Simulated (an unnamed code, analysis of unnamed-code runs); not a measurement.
# V_O (F centre) in Li2O (Fm-3m), charge +1, part 2 of 2

Wanted: the geometry of V_O (F centre) at charge +1 in Li2O (Fm-3m), and the states that it brings. We take a cell of 96 host atoms with 1 O taken out.

unnamed code; plane-wave PAW DFT, PBEsol; relaxation and single points of a defect supercell at fixed charge in a uniform background.

So far: Starting point; Relaxation, PBEsol.

## 3. Single point

Level of this step: plane-wave PAW DFT, PBEsol; single point of a charged defect supercell on the structure relaxed with PBEsol (unnamed code).

This run also reports how far each state near the gap is spread, and the spin density at the nuclei.

qp1_M1.point/input.yaml

```yaml
crystal:
  checkpoint: "../qp1_M1.relax_smeared.run"
  host: checkpoint
total_charge: 1
basis:
  ecutwfc: 420
  xc_grid: 2
hamiltonian:
  xc: pbesol
kpoints:
  mp_grid: { grid: [1, 1, 1] }
magnetization:
  spin_polarized: true
  initial_magnetization: 1
  spin_locking: { lock_magnetization: hard }
scf:
  occupations: { method: fermi_dirac, width: 0.01 }
  max_iter: 100
output:
  forces: true
  eigenvalues: true
  charged_corrections:
    epsilon: 2.93
    static_epsilon: 6.74
    defect_position: [0.5, 0.5, 0.5]
  eigenstates: { localisation: true }
  populations: true
  efg: {}
  band_densities: [{ bands: [v1, v1] }, { bands: [c1, c1] }]
  write_density: true
  write_potential: true
  volumetric_format: npy
checkpoint:
  read: "../qp1_M1.relax_smeared.run"
  write: "../qp1_M1.point.run"
  compress: false
  write_wavefunctions: false
  write_every: 100000
```

On the command line:

```console
$ dft run input.yaml --threads 4 --pin off --max-ram 7536MiB --backend cpu --events-out ev --progress --plain --runs-dir out
```

Numbers of over 12 decimals in the logs are rounded to 6 here.

The log of the run:

```text
[...]
crystal.checkpoint: the structure is that of <dir>, a `relax` run, at its step 4: its result, under pbesol at a charge of 1 e; 95 atoms read, 0 with a starting moment; crystal.structure_sha256 for this input is
[...]
Crystal: 95 atoms, lattice volume = 768.519 Å³
Basis set: ecut = 420 eV, 15155 PW (Γ), exchange–correlation on 128×128×128 points (8 copies of the dense FFT grid, shifted against one another)
Bands: 284, of which v1, the nominal top of the filled ones, is band 189 counted from 1 (188 counted from 0)
Symmetry: 1 space group operations
[...]
k-points: 1
[...]
Stability of the state it starts from, as read at its close in the collinear treatment: not read negative (Ritz values of 1 − χ₀K, real part plus size of imaginary part, from 1.1 to 1.5, by its mixing steps under no symmetry); [...]
Starting moments: Σ|m| = 1 μB on 95 of 95 sites; this step starts from the density that it was given
[...]
SCF iter   1: F=—  HF=-30476.757794 eV  |F-HF|=—  |Δ(HF+E_count)|=         —  Δρ=1.16e-6 (↑1.10e-6 ↓1.16e-6)  dr2=2.74e-8  dr2_m=2.09e-10  M=1.000 μB ∫|m|=1.023 μB  β_m=0.30  ethr=2.29e-11  ⟨swp⟩=4.0  Hψ=1324  notcnv=0
[...]
SCF iter   2: F=-30476.757794 eV  HF=-30476.757794 eV  |F-HF|=3.73e-9  |Δ(HF+E_count)|=  7.64e-11  Δρ=6.23e-7 (↑5.64e-7 ↓6.23e-7)  dr2=7.42e-9  dr2_m=1.24e-10  M=1.000 μB ∫|m|=1.023 μB  ethr=7.26e-12  ⟨swp⟩=5.5  Hψ=1952  notcnv=0
SCF 1 converged in 2 iterations: F = -30476.757794 eV  dr2 = 7.42e-9
[...]
SCF converged after 2 iterations
[...]
Magnetization: 1.0000 μB (189.0000 up, 188.0000 down)
Absolute magnetization: 1.0235 μB (∫|ρ↑−ρ↓|, with the PAW one-centre terms)
[...]
Per-site moments (μB) at R_I (Å): [(0.000296517, 0.817155), (0.000296629, 0.817116), (0.000296425, 0.817132), [... 92 left out ...]
Free energy (F): -30476.757794 eV
[...]
Internal energy: -30476.757794 eV  (E = F + TS)
E sigma→0 (E₀):  -30476.757794 eV
Fermi energy:    5.304160 (↑ 6.224465, ↓ 4.446717) eV
[...]
--- Forces (eV/Å), atoms counted from 1 ---
  atom   1  Li    -0.00021413    -0.00011745     0.00008113
  atom   2  Li    -0.00018564    -0.00022565    -0.00023588
  [... 1 atom left out ...]
  atom   4  Li     0.00072582     0.00030507     0.00055947
  [... 15 atoms left out ...]
  atom  20  Li     0.00040854     0.00024449    -0.00030291
  [... 10 atoms left out ...]
  atom  31  Li     0.00077543    -0.00087641     0.00080624
  [... 7 atoms left out ...]
  atom  39  Li     0.00035362    -0.00044976    -0.00005387
  [... 7 atoms left out ...]
  atom  47  O      0.00008379     0.00007793    -0.00016202
  atom  48  O      0.00012856    -0.00011195     0.00016529
  [... 5 atoms left out ...]
  atom  54  Li    -0.00065321     0.00055339     0.00070545
  [... 7 atoms left out ...]
  atom  62  Li    -0.00068801     0.00067158    -0.00087354
  [... 10 atoms left out ...]
  atom  73  Li    -0.00020920    -0.00053706    -0.00007178
  [... 15 atoms left out ...]
  atom  89  Li    -0.00042052    -0.00040324    -0.00068503
  [... 6 atoms left out ...]
  max |Σ_I F_I| component: 1.56e-5 eV/Å
--- PAW observables at the nuclei: V_zz in 10²¹ V/m², potentials from the cell's mean, atoms counted from 1 ---
  [... 6 lines on atoms farther from the defect left out ...]
  atom   4  Li V_zz =    +0.328223   η = 0.0005   by run symmetry: allowed
            electrostatic potential = -166.475400 V   contact ρ = 93.242110 e/Å³   contact ρ_s (e/Å³): all electrons +0.074110, valence +0.072307
  [... 30 lines on atoms farther from the defect left out ...]
  atom  20  Li V_zz =    +0.328126   η = 0.0002   by run symmetry: allowed
[...]
atom  31  Li V_zz =    +0.328382   η = 0.0003   by run symmetry: allowed
[...]
atom  39  Li V_zz =    +0.328088   η = 0.0008   by run symmetry: allowed
[...]
atom  47  O  V_zz =    +0.210065   η = 0.5795   by run symmetry: allowed
[...]
atom  48  O  V_zz =    +0.208428   η = 0.5778   by run symmetry: allowed
[...]
atom  54  Li V_zz =    +0.328312   η = 0.0003   by run symmetry: allowed
[...]
atom  62  Li V_zz =    +0.328348   η = 0.0004   by run symmetry: allowed
[...]
atom  73  Li V_zz =    +0.328060   η = 0.0005   by run symmetry: allowed
[...]
atom  89  Li V_zz =    +0.328256   η = 0.0009   by run symmetry: allowed
[...]
--- Charged-cell corrections in eV (Makov–Payne, q = +1.000 e, ε = 2.930 of the electrons, 6.740 with the ions) ---
[...]
E_corr1          = +0.761157  (monopole, q²α_M/2εL)
  F Makov-Payne    = n/a  (the rows are of the electrons' constant alone; dft place-levels tells what screens the charge)
[...]
--- Band table (eV) ---
[...]
--- Löwdin populations: 95 sites ---
  site symbol       q [e]    m [muB]
     0     Li      2.2745     0.0002
     1     Li      2.2745     0.0002
  [... 1 atom left out ...]
     3     Li      2.3145     0.0704
  [... 15 atoms left out ...]
    19     Li      2.3145     0.0705
  [... 10 atoms left out ...]
    30     Li      2.3144     0.0703
  [... 7 atoms left out ...]
    38     Li      2.3145     0.0705
  [... 7 atoms left out ...]
    46      O      7.2736     0.0123
    47      O      7.2736     0.0123
  [... 5 atoms left out ...]
    53     Li      2.3144     0.0704
  [... 7 atoms left out ...]
    61     Li      2.3144     0.0704
  [... 10 atoms left out ...]
    72     Li      2.3146     0.0705
  [... 15 atoms left out ...]
    88     Li      2.3144     0.0704
  [... 6 atoms left out ...]
  spilling = 0.015070 (of n_electrons = 377.000000)
--- Band densities, each state counted as filled ---
  window                                       electrons  max residual (eV)  cut levels
  bands: [v1, v1]                    1.000000 + 1.000000             1.4e-4           0
  bands: [c1, c1]                    1.000000 + 1.000000             8.9e-6           2
```

Run time: 21 s. Hardware: 4 threads of Arm Neoverse V1, shared host; peak memory 1.4 GiB.

From eigenstates.tsv, first k-point; energies on the run's zero. The participation number counts the atoms that a state is spread over, of 95; bands count from 0.

| spin | band | energy (eV) | occupation | participation | largest share on | share |
| --- | --- | --- | --- | --- | --- | --- |
| down | 182 | 2.520 | 1.00 | 13.7 | O9 | 0.20 |
| down | 183 | 2.520 | 1.00 | 12.6 | O9 | 0.20 |
| down | 184 | 2.520 | 1.00 | 13.7 | O9 | 0.20 |
| down | 185 | 2.884 | 1.00 | 37.3 | O57 | 0.04 |
| down | 186 | 2.885 | 1.00 | 37.4 | O33 | 0.04 |
| down | 187 | 2.885 | 1.00 | 37.3 | O23 | 0.04 |
| down | 188 | 5.998 | 0.00 | 14.9 | Li4 | 0.09 |
| down | 189 | 7.889 | 0.00 | 85.8 | Li6 | 0.01 |
| down | 190 | 7.889 | 0.00 | 85.8 | Li8 | 0.01 |
| down | 191 | 7.907 | 0.00 | 84.0 | Li4 | 0.02 |
| down | 192 | 8.564 | 0.00 | 73.4 | O9 | 0.02 |
| up | 183 | 2.520 | 1.00 | 12.6 | O9 | 0.20 |
| up | 184 | 2.520 | 1.00 | 13.7 | O9 | 0.20 |
| up | 185 | 2.880 | 1.00 | 37.1 | O57 | 0.04 |
| up | 186 | 2.880 | 1.00 | 37.3 | O33 | 0.04 |
| up | 187 | 2.880 | 1.00 | 37.1 | O23 | 0.04 |
| up | 188 | 4.610 | 1.00 | 14.3 | Li4 | 0.09 |
| up | 189 | 7.846 | 0.00 | 86.2 | Li6 | 0.01 |
| up | 190 | 7.846 | 0.00 | 86.2 | Li8 | 0.01 |
| up | 191 | 7.867 | 0.00 | 84.9 | Li4 | 0.02 |
| up | 192 | 8.431 | 0.00 | 23.2 | Li31 | 0.11 |
| up | 193 | 8.432 | 0.00 | 24.0 | Li4 | 0.09 |

Under PBEsol at the zone centre alone, the highest filled state is spin up, spread over 14 of 95 atoms, and the lowest empty one, 1.39 eV above it, is spin down, spread over 15 of 95 atoms.

Valence electrons by atom (Löwdin), nearest atoms first, with the excess over far atoms of the same element, which can also hold differences between inequivalent host sites (the log counts sites from 0):

| atom | distance from the centre (Å) | electrons | excess |
| --- | --- | --- | --- |
| Li39 | 2.15 | 2.315 | 0.040 |
| Li31 | 2.15 | 2.314 | 0.040 |
| Li20 | 2.16 | 2.314 | 0.040 |
| Li4 | 2.16 | 2.314 | 0.040 |
| Li73 | 2.16 | 2.315 | 0.040 |
| Li89 | 2.16 | 2.314 | 0.040 |
| Li62 | 2.16 | 2.314 | 0.040 |
| Li54 | 2.16 | 2.314 | 0.040 |

The atoms' spheres hold 0.19 of the 1 μB, none over 0.02 μB.

Isotropic hyperfine couplings from the contact spin densities (Fermi contact term with core polarisation, no dipolar part), the largest:

| atom | isotope | distance from the centre (Å) | contact spin density (e/Å³) | A (MHz) |
| --- | --- | --- | --- | --- |
| Li73 | 7Li | 2.16 | 0.0742 | 19.1 |
| Li39 | 7Li | 2.15 | 0.0742 | 19.1 |
| Li20 | 7Li | 2.16 | 0.0742 | 19.1 |
| Li4 | 7Li | 2.16 | 0.0741 | 19.1 |
| Li89 | 7Li | 2.16 | 0.0741 | 19.1 |
| Li54 | 7Li | 2.16 | 0.0741 | 19.1 |
| Li62 | 7Li | 2.16 | 0.0740 | 19.1 |
| Li31 | 7Li | 2.15 | 0.0740 | 19.1 |
| O35 | 17O | 3.22 | 0.0492 | -4.4 |
| O47 | 17O | 3.22 | 0.0492 | -4.4 |

Spin density in the ac plane at fractional y = 0.500, through the centre, with atoms of O within 0.45 Å of it.

Ten even steps from '0' (-0.001 e/Å³) to '9' (0.069 e/Å³), each cell a mean:
```
00000000000000000000000000
00000000000000000000000000
00000000000000000000000000
00000000000000000000000000
00000000000000000000100000
00000011000000000011100000
00000012000011100012000000
00000000001222210000000000
00000000012444432000000000
00000000124677653200000000
00000000236789875310000000
00000001246899975310000000
00000001246899975310000000
00000000135788764210000000
00000000023556543100000000
00000000001233321000000000
00000001000111110001000000
00000012000000000012000000
00000110000000000000100000
00000000000000000000000000
00000000000000000000000000
00000000000000000000000000
00000000000000000000000000
00000000000000000000000000
```
Columns run along a (9.2 Å), rows up along c (9.2 Å). Atoms in or near the plane, at fractional coordinates: O at (0.00, 0.00), O at (0.25, 0.25), O at (0.00, 0.50), O at (0.25, 0.75), O at (0.50, 0.00), O at (0.75, 0.25), O at (0.75, 0.75).

Valence density in the ac plane at fractional y = 0.500, through the centre, with atoms of O within 0.45 Å of it. It is the smooth field of the valence electrons, not physical close to the nuclei.

Values in e/Å³, 13 rows by 16 columns, each cell a mean:
```
3.2 0.7 0.1 0.0 0.0 0.1 0.3 2.2 3.2 0.7 0.1 0.0 0.0 0.1 0.3 2.2
0.3 0.1 0.1 0.2 0.2 0.1 0.1 0.2 0.3 0.1 0.1 0.2 0.2 0.1 0.1 0.2
0.0 0.1 0.3 2.3 3.3 0.8 0.1 0.0 0.0 0.1 0.4 2.4 3.2 0.7 0.1 0.0
0.0 0.1 0.4 3.1 4.5 1.0 0.1 0.0 0.0 0.1 0.4 3.2 4.4 0.9 0.1 0.0
0.1 0.1 0.1 0.4 0.5 0.2 0.1 0.0 0.0 0.1 0.1 0.4 0.5 0.2 0.1 0.1
2.1 0.5 0.1 0.1 0.1 0.1 0.1 0.1 0.1 0.1 0.1 0.1 0.1 0.1 0.3 1.4
5.4 1.1 0.1 0.0 0.0 0.0 0.1 0.1 0.1 0.1 0.0 0.0 0.0 0.1 0.5 3.7
1.0 0.3 0.1 0.1 0.1 0.1 0.1 0.1 0.1 0.1 0.1 0.1 0.1 0.1 0.2 0.7
0.1 0.1 0.2 0.8 1.1 0.3 0.1 0.0 0.0 0.1 0.2 0.8 1.1 0.3 0.1 0.1
0.0 0.1 0.5 3.7 5.4 1.2 0.1 0.0 0.0 0.1 0.5 3.9 5.3 1.1 0.1 0.0
0.1 0.1 0.2 1.3 1.9 0.5 0.1 0.1 0.1 0.1 0.3 1.4 1.8 0.5 0.1 0.1
0.5 0.2 0.1 0.1 0.1 0.1 0.1 0.4 0.5 0.2 0.1 0.1 0.1 0.1 0.1 0.4
4.6 1.0 0.1 0.0 0.0 0.1 0.4 3.2 4.6 1.0 0.1 0.0 0.0 0.1 0.4 3.2
```
Columns run along a (9.2 Å), rows up along c (9.2 Å). Atoms in or near the plane, at fractional coordinates: O at (0.00, 0.00), O at (0.25, 0.25), O at (0.00, 0.50), O at (0.25, 0.75), O at (0.50, 0.00), O at (0.75, 0.25), O at (0.75, 0.75).

Electrostatic potential energy in the ac plane at fractional y = 0.500, through the centre, with atoms of O within 0.45 Å of it. With pseudopotentials it is smooth inside the atoms' cores, unlike the true potential.

Values in eV, 13 rows by 16 columns, each cell a mean:
```
-21   3   7   7   7   6   6 -14 -21   3   6   7   7   7   6 -13
  7   6   5   7   7   6   5   7   7   6   5   7   7   6   5   7
  7   7   6 -14 -22   2   7   7   7   7   6 -15 -22   2   7   7
  7   7   6 -22 -32  -1   7   7   7   7   6 -23 -31   0   7   7
  7   6   5   6   5   6   6   6   7   6   6   6   5   6   5   7
-12   4   6   7   7   6   6   7   7   6   6   7   7   6   6  -6
-36  -2   7   7   7   7   7   8   8   7   7   7   7   7   6 -27
 -1   6   6   7   7   6   6   7   7   6   6   7   7   6   6   2
  7   6   6   1  -2   6   6   6   7   6   6   1  -2   6   6   7
  7   7   6 -27 -36  -3   7   7   7   7   5 -28 -36  -2   7   7
  7   6   6  -4 -10   4   6   7   7   6   6  -5 -10   5   6   7
  5   6   5   7   7   6   5   5   4   6   5   7   7   6   6   6
-32   0   7   7   7   7   6 -23 -32   0   7   7   7   7   6 -23
```
Columns run along a (9.2 Å; values clipped at the 3rd and 97th percentile), rows up along c (9.2 Å). Atoms in or near the plane, at fractional coordinates: O at (0.00, 0.00), O at (0.25, 0.25), O at (0.00, 0.50), O at (0.25, 0.75), O at (0.50, 0.00), O at (0.75, 0.25), O at (0.75, 0.75).

From the caveats of place-levels on the PBEsol run of this state at the zone centre alone, each cut to its opening words:

- charge +1 (1 μB): its only k-point is the zone centre, where a defect's energies can be off by tenths of an eV or more

## 4. Summary of results

| Quantity | Value |
| --- | --- |
| charge | +1 |
| total moment | 1.00 μB, locked in the input |
| energy gained in the first finished relaxation of this state as set up | 1.61 eV, from the randomly displaced start |
| largest displacement from the ideal sites | 0.17 Å |
| atoms nearest to the centre | Li 2.15, Li 2.15, Li 2.16, Li 2.16, Li 2.16, Li 2.16, Li 2.16, Li 2.16 Å |
| correction by place-levels, image charge and alignment (PBEsol) | 0.22 eV |
| highest filled state at the first k-point | spin up, spread over 14 of 95 atoms |
| lowest empty state at the first k-point | 1.39 eV above it, spin down, spread over 15 of 95 atoms |
| largest contact hyperfine coupling | 19.1 MHz (7Li, Li73) |

At charge +1 the cell relaxes by 1.61 eV from its start (a figure that depends in part on that start) in its first finished relaxation; after the last one (PBEsol) atoms stand up to 0.17 Å from the ideal sites; at the first k-point the highest filled state is spread over 14 of 95 atoms and the lowest empty one lies 1.39 eV above it. place-levels (PBEsol) holds charge +1 at 1 μB, and puts (+1/0) at 2.38 eV above the valence top, with a gap of 4.88 eV. The energy fell by 1.615 eV from the randomly displaced start; against the sites as typed, Li31 ends farthest off, by 0.17 Å, once the mean shift is taken out. Against a neutral run at the same places, place-levels reads the difference in charge as narrow (1.18 Å where it is widest against the cell, wide from 1.59 Å); the carrier so read can be that of either run. Limits: sampling at the zone centre alone can move energies of charged and open-shell states by tenths of an eV or more in cells of this size; PBEsol makes the gap too small and tends to spread out bound carriers.

[Logs are printed without paths, hosts, clocks, repeated set-up lines and the standing remarks that a program may print on its own settings, such as how far it seeks lower states.]

[Hosts, paths, dates, database ids (printed as entryN), source tags and the programs' standing remarks are cut or masked in the printed files.]

[A defect's name tells the site on which it was built; relaxed atoms can leave that site.]

[For some hosts the program warned that the k-mesh of the response run may be too coarse for force constants and the static dielectric constant; such warnings are not shown here.]
